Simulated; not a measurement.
# Cu: what the settings do to the optical spectrum

Settings are changed, step by step, from a base run on Cu.

Calculated with an electronic-structure code; DFT, PBE, plane-wave PAW, default files, scalar-relativistic, independent-particle optical response without local fields.

### 1. The starting structure

The structure is cubic, space group Fm-3m (No. 225). The conventional cell has a = 3.615 Å, b = 3.615 Å, c = 3.615 Å, α = 90.00°, β = 90.00°, γ = 90.00°. Nearest to Cu lie 12 Cu at 2.56 Å.

### 2. Spectrum

The spectrum is a sum over vertical transitions between filled and empty bands at the fixed density, so many empty bands are needed.

Input file input.yaml:

```yaml
crystal:
  lattice:
    - [0.0, 1.8075, 1.8075]
    - [1.8075, 0.0, 1.8075]
    - [1.8075, 1.8075, 0.0]
  atoms:
    - { symbol: Cu, position: [0.0, 0.0, 0.0] }
kpoints:
  mp_grid: { grid: [14, 14, 14] }
scf:
  occupations: { method: fermi_dirac, width: 0.05 }
hamiltonian:
  xc: pbe
  pseudopotentials: { kind: paw }
output:
  optics:
    e_range: [0, 20]
    de: 0.05
    sigma: 0.1
    drude_damping: 0.03
    nscf_kmesh: { grid: [16, 16, 16] }
    bands: { spectra_wanted_up_to: 20 }
```

Command:

```sh
$ dft run input.yaml --threads 4 --pin off --max-ram 8192MiB --backend cpu --events-out ev --progress --plain --runs-dir out
```

Numbers of over 12 decimals in the logs are rounded to 6 here.

What it wrote:

```text
[...]
Crystal: 1 atoms, lattice volume = 11.810 Å³
Basis set: ecut = 420 eV, 259 PW (Γ)
Bands: 14, of which v1, the nominal top of the filled ones, is band 10 counted from 1 (9 counted from 0)
[...]
Space group: Fm-3m (ITA 225), of the structure as read, at distance tolerance 2.3e-5 Å
k-points: 104 of 2744
[...]
preconditioner: auto → none  [insulator: Δε(μ)=0.130 eV  Ē_g=17.036 eV  σ=0.050 eV  W_gap=0.56  n_scr=0 (ndim 8)  ℏωp=35.8 eV  f_vac=0.000  D(μ)=0.28/eV (n_scr^D=0)  ε∞_Penn≈5.4]
[...]
SCF 1 converged in 6 iterations: F = -6625.174735 eV  dr2 = 1.32e-12
[...]
SCF converged after 6 iterations
Free energy (F): -6625.174735 eV
[...]
Fermi energy:    16.735337 eV
[...]
(head of the table of spectra)
# intraband_term = drude
# n_periodic_directions = 3
# eps1_interband_at_0(xx yy zz xy xz yz) = 8.712318 8.712318 8.712318 -0.000000 0.000000 0.000000
# eps1_interband_at_0_completed(xx yy zz) = 8.855425 8.855425 8.855425
# k_sum = mesh_cells
# eps2_relative_error = 0.0021
# drude_weight_relative_error = 0.0014
# eps1_interband_at_0_relative_error = 0.0037
# f_sum_interband_n_eff(xx yy zz) = 5.286106 5.286106 5.286106
# f_sum_interband_n_eff_momentum_only(xx yy zz) = 3.182020 3.182020 3.182020
# fermi_ev = 16.792385
# fermi_mp_grid = 16 16 16
# fermi_mp_shift = 0 0 0
# occupation_method = fermi_dirac
# smearing_width_ev = 5e-2
# drude_damping_ev = 3e-2
# drude_plasma_energy_squared_ev2(xx yy zz xy xz yz) = 79.772506 79.772506 79.772506 -0.000000 -0.000000 0.000000
# drude_plasma_energy_ev(xx yy zz) = 8.931546 8.931546 8.931546
# f_sum_intraband_n_eff(xx yy zz) = 0.683288 0.683288 0.683288
# f_sum_n_eff(xx yy zz) = 5.969393 5.969393 5.969393 of n_electrons = 19.000000
```

Elapsed: 8 s, on 4 threads of Intel Xeon Platinum 8559C (Emerald Rapids), shared host; peak memory 1.1 GiB; 29 s of CPU time.

This step gave:

```
main peak of the optical conductivity above 1 eV, first axis : 4.806 eV
Drude plasma energy, first axis                              : 8.932 eV
bands summed                                                 : 19
spectra valid up to                                          : 33.79 eV
program's estimate of the k-sum error in Im epsilon          : 0.21 %
electrons in the f-sum                                       : 5.969
```

The Im ε, any direction has structure finer than the step of the table below, so its rows give means over 1 eV, whole bins alone (the curve runs from 0.3 to 20 eV). Peaks (eV: height): 1.9: 9.13, 4.8: 8.03.

Im ε, any direction against photon energy; means over each step:

photon energy (eV), Im ε, any direction and a bar from the least value:
```
        1        4.4 ################
        2        7.6 ##############################
        3        7.0 ###########################
        4        5.9 ######################
        5        6.7 ##########################
        6        3.9 #############
        7        3.2 ###########
        8        2.6 ########
        9        2.3 ######
       10        1.8 ####
       11        1.8 ####
       12        1.8 ####
       13        1.8 ####
       14        1.7 ####
       15        1.7 ####
       16        1.4 ##
       17        1.2 ##
       18        1.0 #
       19        0.9
```

### 3. Functional LDA

The cell stays as it is, so only the potential changes with the functional.

This step: DFT, LDA, plane-wave PAW, default files, scalar-relativistic, independent-particle optical response without local fields.

Edit input.yaml of step 2 so:

```diff
@@ -12,3 +12,3 @@
 hamiltonian:
-  xc: pbe
+  xc: lda
   pseudopotentials: { kind: paw }
```

What it wrote:

```text
[...]
Crystal: 1 atoms, lattice volume = 11.810 Å³
Basis set: ecut = 420 eV, 259 PW (Γ)
Bands: 14, of which v1, the nominal top of the filled ones, is band 10 counted from 1 (9 counted from 0)
[...]
k-points: 104 of 2744
[...]
SCF 1 converged in 8 iterations: F = -6555.683195 eV  dr2 = 1.49e-13
[...]
SCF converged after 8 iterations
Free energy (F): -6555.683195 eV
[...]
Fermi energy:    16.282983 eV
[...]
(head of the table of spectra)
# intraband_term = drude
# n_periodic_directions = 3
[...]
# eps1_interband_at_0_completed(xx yy zz) = 8.787687 8.787687 8.787687
# k_sum = mesh_cells
# eps2_relative_error = 0.0021
# drude_weight_relative_error = 0.0017
# eps1_interband_at_0_relative_error = 0.0037
# f_sum_interband_n_eff(xx yy zz) = 5.289263 5.289263 5.289263
# f_sum_interband_n_eff_momentum_only(xx yy zz) = 3.194133 3.194133 3.194133
# fermi_ev = 16.343700
# fermi_mp_grid = 16 16 16
# fermi_mp_shift = 0 0 0
# occupation_method = fermi_dirac
# smearing_width_ev = 5e-2
# drude_damping_ev = 3e-2
[...]
# drude_plasma_energy_ev(xx yy zz) = 8.964123 8.964123 8.964123
# f_sum_intraband_n_eff(xx yy zz) = 0.688281 0.688281 0.688281
# f_sum_n_eff(xx yy zz) = 5.977545 5.977545 5.977545 of n_electrons = 19.000000
```

Elapsed: 8.1 s, on 4 threads; peak memory 1.1 GiB; 29 s of CPU time.

Numbers from this step:

- main peak of the optical conductivity above 1 eV, first axis: 4.813 eV
- Drude plasma energy, first axis: 8.964 eV
- spectra valid up to: 33.65 eV
- electrons in the f-sum: 5.978

The Im ε has structure finer than the step of the table below, so its rows give means over 0.5 eV, whole bins alone (the curve runs from 0.3 to 20 eV). Peaks (eV: height): base run 1.95: 9.13, 4.75: 8.03; functional LDA 1.95: 9.02, 4.75: 7.75.

The runs together. The Im ε by photon energy; means over each step:

```tsv
photon energy (eV)	base run	functional LDA
1.0	2.73	2.75
1.5	3.10	2.84
2.0	8.75	8.63
2.5	7.65	7.63
3.0	7.13	7.11
3.5	5.99	6.07
4.0	6.02	6.23
4.5	6.49	6.42
5.0	7.13	6.99
5.5	4.88	4.90
6.0	3.79	3.82
6.5	3.34	3.37
7.0	3.30	3.31
7.5	2.99	2.98
8.0	2.66	2.64
8.5	2.42	2.41
9.0	2.29	2.27
9.5	2.00	1.99
10.0	1.78	1.80
10.5	1.79	1.79
11.0	1.76	1.75
11.5	1.69	1.69
12.0	1.77	1.79
12.5	1.84	1.84
13.0	1.79	1.79
13.5	1.75	1.75
14.0	1.72	1.72
14.5	1.77	1.78
15.0	1.69	1.68
15.5	1.54	1.53
16.0	1.41	1.40
16.5	1.30	1.29
17.0	1.20	1.19
17.5	1.13	1.12
18.0	1.04	1.03
18.5	0.940	0.928
19.0	0.852	0.840
19.5	0.781	0.768
```

The conductivity's main peak above 1 eV stays at 4.81 eV and the Drude plasma energy along the first axis goes from 8.93 to 8.96 eV, at about the same cost.

### 4. Functional r2SCAN

Against step 2, at the same geometry, the functional and the cutoff change.

One rung up from the GGA: a meta-GGA.

This step: DFT, r2SCAN, plane-wave PAW, default files, scalar-relativistic, independent-particle optical response without local fields.

Edit input.yaml of step 3 so:

```diff
@@ -12,3 +12,3 @@
 hamiltonian:
-  xc: lda
+  xc: r2scan
   pseudopotentials: { kind: paw }
```

Total energies of two functionals don't compare. The cutoff isn't typed and follows the default for these files.

What it wrote:

```text
[...]
Crystal: 1 atoms, lattice volume = 11.810 Å³
Basis set: ecut = 500 eV, 307 PW (Γ), exchange–correlation on 80×80×80 points (64 copies of the dense FFT grid, shifted against one another)
Bands: 14, of which v1, the nominal top of the filled ones, is band 10 counted from 1 (9 counted from 0)
[...]
k-points: 104 of 2744
[...]
SCF 1 converged in 9 iterations: F = -6631.233351 eV  dr2 = 7.99e-13
[...]
SCF converged after 9 iterations
Free energy (F): -6631.233351 eV
[...]
Fermi energy:    16.516090 eV
[...]
(head of the table of spectra)
# intraband_term = drude
# n_periodic_directions = 3
[...]
# eps1_interband_at_0_completed(xx yy zz) = 8.324839 8.324839 8.324839
# k_sum = mesh_cells
# eps2_relative_error = 0.0022
# drude_weight_relative_error = 0.0015
# eps1_interband_at_0_relative_error = 0.0037
# f_sum_interband_n_eff(xx yy zz) = 5.476235 5.476235 5.476235
# f_sum_interband_n_eff_momentum_only(xx yy zz) = 3.037617 3.037617 3.037617
# fermi_ev = 16.578312
# fermi_mp_grid = 16 16 16
# fermi_mp_shift = 0 0 0
# occupation_method = fermi_dirac
# smearing_width_ev = 5e-2
# drude_damping_ev = 3e-2
[...]
# drude_plasma_energy_ev(xx yy zz) = 9.134184 9.134184 9.134184
# f_sum_intraband_n_eff(xx yy zz) = 0.714644 0.714644 0.714644
# f_sum_n_eff(xx yy zz) = 6.190879 6.190879 6.190879 of n_electrons = 19.000000
```

Elapsed: 9.6 s, on 4 threads; peak memory 1.1 GiB; 35 s of CPU time.

Numbers from this step:

| Quantity | Value |
| --- | --- |
| main peak of the optical conductivity above 1 eV, first axis | 4.977 eV |
| Drude plasma energy, first axis | 9.134 eV |
| spectra valid up to | 35.23 eV |
| program's estimate of the k-sum error in Im epsilon | 0.22 % |
| electrons in the f-sum | 6.191 |

The Im ε has structure finer than the step of the table below, so its rows give means over 0.5 eV, whole bins alone (the curve runs from 0.3 to 20 eV). Peaks (eV: height): base run 1.95: 9.13, 4.75: 8.03; functional r2SCAN 2.05: 8.54, 4.95: 7.89.

The runs together. Table of Im ε by photon energy; means over each step:

```tsv
photon energy (eV)	base run	functional r2SCAN
1.0	2.73	2.85
1.5	3.10	1.88
2.0	8.75	7.90
2.5	7.65	7.38
3.0	7.13	6.84
3.5	5.99	6.06
4.0	6.02	5.37
4.5	6.49	5.82
5.0	7.13	7.45
5.5	4.88	5.36
6.0	3.79	3.84
6.5	3.34	3.20
7.0	3.30	2.99
7.5	2.99	2.97
8.0	2.66	2.69
8.5	2.42	2.38
9.0	2.29	2.28
9.5	2.00	2.09
10.0	1.78	1.84
10.5	1.79	1.62
11.0	1.76	1.66
11.5	1.69	1.65
12.0	1.77	1.58
12.5	1.84	1.63
13.0	1.79	1.70
13.5	1.75	1.69
14.0	1.72	1.66
14.5	1.77	1.63
15.0	1.69	1.63
15.5	1.54	1.66
16.0	1.41	1.53
16.5	1.30	1.40
17.0	1.20	1.29
17.5	1.13	1.19
18.0	1.04	1.12
18.5	0.940	1.05
19.0	0.852	0.960
19.5	0.781	0.872
```

The conductivity's main peak above 1 eV goes from 4.81 to 4.98 eV and the Drude plasma energy along the first axis goes from 8.93 to 9.13 eV, at about the same cost.

### 5. The ladder

Times are for 4 threads of Intel Xeon Platinum 8559C (Emerald Rapids), shared host. The runs compared:

```tsv
no.	run	Drude plasma energy, first axis (eV)	main peak of the optical conductivity above 1 eV, first axis (eV)	time	memory (GiB)
1	spectrum	8.932	4.806	8 s	1.1
2	functional LDA	8.964	4.813	8.1 s	1.1
3	functional r2SCAN	9.134	4.977	9.6 s	1.1
```

### 6. Outcome

| Quantity | Value |
| --- | --- |
| main peak of the optical conductivity above 1 eV, first axis | 4.81 eV |
| Drude plasma energy, first axis | 8.93 eV |

The Drude plasma energy along the first axis moves most in “functional r2SCAN” (+2 %). It changes by under 1 % in “functional LDA”. Along x the bare Drude plasma energy is 8.9 eV; Re ε first rises through zero at 4.44 eV, far lower, because interband transitions screen the carriers. Im ε is 5.7 there, so the loss peak at that energy is weak. Across the runs of step 5 the Drude plasma energy, first axis runs from 8.93 eV (spectrum) to 9.13 eV (functional r2SCAN). In the base run ε includes the program's bounded estimate of what the bands above those summed add. The carriers' damping of 0.03 eV is typed, not computed; at 0.8 eV the carriers give 100 % of Im ε along the first axis; the rest comes from the sum over bands, which at low energy also holds close bands and the noise of the mesh. The Fermi-Dirac width of 0.05 eV acts as an electron temperature of 580 K in the carriers' term.

[Logs are printed without paths, hosts, clocks, repeated set-up lines and the standing remarks that a program may print on its own settings, such as how far it seeks lower states.]

[Hosts, paths, dates, database ids (printed as entryN), source tags and the programs' standing remarks are cut or masked in the printed files.]
